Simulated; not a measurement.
# SnSeS (model structure): what the settings do to the optical spectrum, part 2 of 2

How far do the settings move the optical read-outs of SnSeS (model structure)? The cell was made here by substitution or stacking, whether or not such a phase is known.

DFT, PBE, plane-wave PAW, default files, scalar-relativistic, independent-particle optical response without local fields.

So far. Step 6 (Sum at the mesh points, 14×14×1): The static polarisability goes from 4.53 to 4.54 Å and the least direct gap goes from 1.38 to 1.37 eV, in 49 % of the base run's time.

**7. Functional PBEsol (continued)**

Level of this step: DFT, PBEsol, plane-wave PAW, default files, scalar-relativistic, independent-particle optical response without local fields.

The absorbance of the free sheet has structure finer than the step of the table below, so its rows give means over 0.5 eV, whole bins alone (the curve runs from 0 to 20 eV). Peaks (eV: height): base run 3.65: 23.2, 4.70: 27.3, 6.00: 17.6, 6.40: 19.9, 6.65: 18.2, 8.60: 15.5; functional PBEsol 3.60: 23.3, 4.60: 28.6, 5.95: 19.2, 6.35: 19.6, 6.60: 17.9, 8.55: 15.5.

The runs together. Absorbance of the free sheet against photon energy; means over each step:

```csv
photon energy (eV),base run (%),functional PBEsol (%)
1.0,0,0.00184
1.5,0.746,0.956
2.0,2.03,2.04
2.5,3.33,3.60
3.0,4.51,4.93
3.5,16.1,17.2
4.0,13.3,13.5
4.5,16.8,18.3
5.0,16.3,15.0
5.5,13.2,12.9
6.0,15.0,15.2
6.5,15.7,15.3
7.0,7.54,7.11
7.5,5.49,5.17
8.0,6.14,6.77
8.5,11.5,12.3
9.0,10.4,9.54
9.5,7.07,6.87
10.0,6.26,5.96
10.5,4.68,4.57
11.0,5.01,4.96
11.5,5.14,5.01
12.0,4.50,4.31
12.5,4.51,4.39
13.0,3.67,3.64
13.5,3.55,3.40
14.0,2.87,2.84
14.5,2.59,2.48
15.0,2.42,2.32
15.5,2.18,2.16
16.0,1.68,1.62
16.5,1.57,1.54
17.0,1.71,1.72
17.5,1.65,1.57
18.0,1.51,1.48
18.5,1.29,1.23
19.0,1.14,1.11
19.5,1.04,1.02
```

The static polarisability goes from 4.53 to 4.70 Å, the least direct gap goes from 1.38 to 1.32 eV, the onset goes from 1.39 to 1.33 eV and the strongest peak goes from 4.68 to 4.60 eV, at about the same cost.

**8. Scissors of 1 eV**

A scissors shift moves all empty bands up rigidly, as a cheap stand-in for the quasiparticle correction.

This step: DFT, PBE, plane-wave PAW, default files, scalar-relativistic, independent-particle optical response without local fields.

File input.yaml:

```yaml
crystal:
  lattice:
    - [3.7845963281, 3.3e-09, 0.0]
    - [-1.8922981669, 3.2775565616, 0.0]
    - [0.0, 0.0, 29.3538970518]
  atoms:
    - { symbol: Sn, position: [0.0, 0.0, 0.3190944388] }
    - { symbol: Se, position: [0.6666666667, 0.3333333333, 0.3741133772] }
    - { symbol: S, position: [0.3333333333, 0.6666666667, 0.26941767] }
  periodic: [true, true, false]
kpoints:
  mp_grid: { grid: [8, 8, 1] }
scf:
  occupations: { method: fixed }
hamiltonian:
  xc: pbe
  pseudopotentials: { kind: paw }
output:
  optics:
    e_range: [0, 20]
    de: 0.05
    sigma: 0.05
    scissors: 1.0
    nscf_kmesh: { grid: [15, 15, 1] }
    bands: { spectra_wanted_up_to: 20 }
```

On the command line:

```console
dft run input.yaml --threads 4 --pin off --max-ram 8192MiB --backend cpu --events-out ev --progress --plain --runs-dir out
```

Numbers of over 12 decimals in the logs are rounded to 6 here.

Output:

```text
[...]
Crystal: 3 atoms, lattice volume = 364.112 Å³
Basis set: ecut = 420 eV, 7107 PW (Γ)
Bands: 22, of which v1, the nominal top of the filled ones, is band 18 counted from 1 (17 counted from 0)
[...]
k-points: 10 of 64 (time reversal used)
[...]
SCF 1 converged in 11 iterations: F = -12396.389987 eV  dr2 = 2.22e-12
[...]
SCF converged after 11 iterations
Free energy (F): -12396.389987 eV
[...]
Fermi energy:    -6.245043 eV
[...]
(head of the table of spectra)
# eps_inf(xx yy zz) = 2.559791 2.559791 2.115244
# eps_inf_bands = all
# eps_inf_summed_bands(xx yy zz) = 2.547641 2.547641 2.103004
# eps_inf_completed(xx yy zz) = 2.559791 2.559791 2.115244
# k_sum = mesh_cells
# eps2_relative_error = 0.0007
# eps_inf_relative_error = 0.0040
# f_sum_n_eff(xx yy zz) = 19.356520 19.356520 19.276751 of n_electrons = 36.000000
# f_sum_n_eff_momentum_only(xx yy zz) = 17.677804 17.677804 17.642059
# n_bands = 106
# n_bands_set_by = photon_energy
# valid_up_to_ev = 26.801112
# evaluated_top_ev = 76.700000
# all_electron_strengths = true
# band_completion = completed
# lanczos_steps = 5
# wanted_up_to_ev = 20.000000
# change_inside_cells = 0.0003 (estimated)
```

Run time: 27 s. Hardware: 4 threads of AMD EPYC 9R45, shared host; peak memory 1.5 GiB.

Numbers from this step:

| Quantity | Value |
| --- | --- |
| static polarisability along x | 3.644 Å |
| onset (0.5 % absorbance, or the direct gap if higher) | 2.382 eV |
| strongest absorbance peak | 5.677 eV |
| peak absorbance | 31.52 % |
| least direct gap on the mesh | 2.382 eV |
| bands summed | 106 |
| spectra valid up to | 26.80 eV |
| electrons in the f-sum | 19.36 |

The absorbance of the free sheet has structure finer than the step of the table below, so its rows give means over 0.5 eV, whole bins alone (the curve runs from 0 to 20 eV). Peaks (eV: height): base run 3.65: 23.2, 4.70: 27.3, 6.00: 17.6, 6.40: 19.9, 6.65: 18.2, 8.60: 15.5; scissors of 1 eV 4.65: 27.5, 5.70: 30.9, 7.00: 19.8, 7.40: 22.2, 7.65: 20.3, 9.60: 16.9.

The runs together. Table of absorbance of the free sheet by photon energy; means over each step:

```csv
photon energy (eV),base run (%),scissors of 1 eV (%)
1.0,0,0
1.5,0.746,0
2.0,2.03,0
2.5,3.33,1.21
3.0,4.51,3.01
3.5,16.1,4.56
4.0,13.3,5.90
4.5,16.8,19.5
5.0,16.3,16.1
5.5,13.2,19.6
6.0,15.0,18.9
6.5,15.7,15.2
7.0,7.54,17.0
7.5,5.49,17.6
8.0,6.14,8.50
8.5,11.5,6.17
9.0,10.4,6.85
9.5,7.07,12.7
10.0,6.26,11.4
10.5,4.68,7.75
11.0,5.01,6.83
11.5,5.14,5.10
12.0,4.50,5.44
12.5,4.51,5.56
13.0,3.67,4.85
13.5,3.55,4.86
14.0,2.87,3.94
14.5,2.59,3.80
15.0,2.42,3.07
15.5,2.18,2.76
16.0,1.68,2.57
16.5,1.57,2.32
17.0,1.71,1.78
17.5,1.65,1.66
18.0,1.51,1.80
18.5,1.29,1.74
19.0,1.14,1.59
19.5,1.04,1.35
```

The static polarisability goes from 4.53 to 3.64 Å, the least direct gap goes from 1.38 to 2.38 eV, the onset goes from 1.39 to 2.38 eV and the strongest peak goes from 4.68 to 5.68 eV, at about the same cost.

**9. The ladder**

Missteps, static runs and runs along another axis are left out of this table.

Times are for 4 threads of AMD EPYC 9R45, shared host. The series side by side:

```csv
no.,run,least direct gap on the mesh (eV),static polarisability along x (Å),time,memory (GiB)
1,spectrum,1.382,4.532,29 s,1.6
2,"sum at the mesh points, 14×14×1 (k not converged)",1.366,4.542,14 s,1.4
3,functional PBEsol,1.322,4.703,29 s,1.5
4,scissors of 1 eV,2.382,3.644,27 s,1.5
```

**10. What came out**

| Item | Value |
| --- | --- |
| static polarisability along x | 4.53 Å |
| onset (0.5 % absorbance, or the direct gap if higher) | 1.39 eV |
| strongest absorbance peak | 4.68 eV |
| peak absorbance | 27.9 % |

What this shows: The static polarisability, missteps apart, moves most in “scissors of 1 eV” (-20 %) and “functional PBEsol” (+4 %). It changes by under 1 % in “sum at the mesh points, 14×14×1”. In the base run the highest peak of the absorbance is 27.9 % of normally incident light, at 4.68 eV (E ∥ x, up to 20 eV). Across the runs of step 9 the least direct gap on the mesh runs from 1.32 eV (functional PBEsol) to 2.38 eV (scissors of 1 eV), while the wall time spans a factor of 2.0. Excitons and phonon-assisted transitions are missing, and so are local fields; PBE gaps are as a rule too small, which pulls the onset down and the polarisability up. In the base run ε includes the program's bounded estimate of what the bands above those summed add. Spin-orbit coupling is left out although heavy atoms are present. In the base run the cell is 29.4 Å high, and the in-plane polarisability is (ε − 1) times that height over 4π; a run in another cell uses its own height.

[Logs are printed without paths, hosts, clocks, repeated set-up lines and the standing remarks that a program may print on its own settings, such as how far it seeks lower states.]

[Hosts, paths, dates, database ids (printed as entryN), source tags and the programs' standing remarks are cut or masked in the printed files.]
